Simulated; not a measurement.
# Sc (P6_3/mmc, 2 atoms in the cell): mode 4 E2g against volume, fitted and tested on a withheld row

System: Sc (P6_3/mmc, 2 atoms in the cell), 2 Sc in the cell. From the study “Sc (P6_3/mmc, 2 atoms in the cell): zone-centre modes under pressure”.

Method: DFT LDA, scalar-relativistic, plane waves, PAW; PAW set soft_1. Settings shared by all rows: cutoff 420 eV, 15×15×8 k-mesh. These are harmonic frequencies at zero temperature: anharmonic shifts, linewidths and thermal expansion are left out. The PAW files were made for PBE; the program adapts parts of them to the functional of the run, but their partial waves stay those of PBE, an approximation that was not tested in this session. Only the zone centre was solved, so an instability at another wavevector cannot show here.

Each mode is tracked from rest by its pattern, and modes that stay within 0.3 cm⁻¹ of each other stand once; shape and atoms are relaxed in each cell where symmetry leaves them free; all runs use 15×15×8 k points and Methfessel-Paxton smearing of 0.2 eV.

Results; the value marked ? is withheld:

```csv
volume (Å³/atom),mode 4 E2g (cm⁻¹)
20.263,146.55
20.713,144.90
21.163,143.05
21.613,141.13
22.064,139.25
22.289,138.36
22.514,?
22.964,135.81
23.415,134.25
23.865,132.80
```

What mode 4 E2g should the row at volume = 22.514 Å³/atom hold? Fit a suitable law to the other rows.

**Law.** A mode obeys ln ω = const − γ ln V where its Grüneisen parameter γ is constant; over this range γ drifts, so a cubic in u = ln(V/22.289) is fitted. In symbols, ln ω = c0 + c1 u + c2 u² + c3 u³, with mode 4 E2g in cm⁻¹.

**Fit.** Least squares on 9 rows gives c0 = 4.92999, c1 = -0.64471, c2 = 0.20043 and c3 = 6.56967.

```csv
volume (Å³/atom),ln ω,computed,fit,computed − fit
20.263,4.9874,146.55,146.579,-0.029
20.713,4.9760,144.90,144.858,0.042
21.163,4.9632,143.05,143.027,0.023
21.613,4.9497,141.13,141.153,-0.023
22.064,4.9363,139.25,139.288,-0.038
22.289,4.9299,138.36,138.378,-0.018
22.964,4.9113,135.81,135.790,0.020
23.415,4.8997,134.25,134.221,0.029
23.865,4.8888,132.80,132.817,-0.017
```

At u = 0 the slope gives γ = −c1 = 0.645, and γ changes by −2 c2 = -0.401 per unit of ln V.

**Prediction.** At volume = 22.514 Å³/atom, the fit gives ln ω = 4.9235, so the law predicts 137.489 cm⁻¹. The computed value is 137.46 cm⁻¹, 0.029 below the prediction (under 0.1 % of it). The row lies between fitted rows, so this is an interpolation.

Measured cost of this study's runs, whether or not they are used above (LDA, Sc, 2 atoms, k-mesh 15×15×8, cutoff 420 eV), all on 4 threads of AMD EPYC 9B45 (Zen 5), shared host:

| run | runs | wall time |
| --- | --- | --- |
| cell relaxation | 12 | 1.1 to 2.5 s each |
| DFPT phonons | 10 | 5.5 to 6.1 s each |

[Logs are printed without paths, hosts, clocks, repeated set-up lines and the standing remarks that a program may print on its own settings, such as how far it seeks lower states.]

[Hosts, paths, dates, database ids (printed as entryN), source tags and the programs' standing remarks are cut or masked in the printed files.]
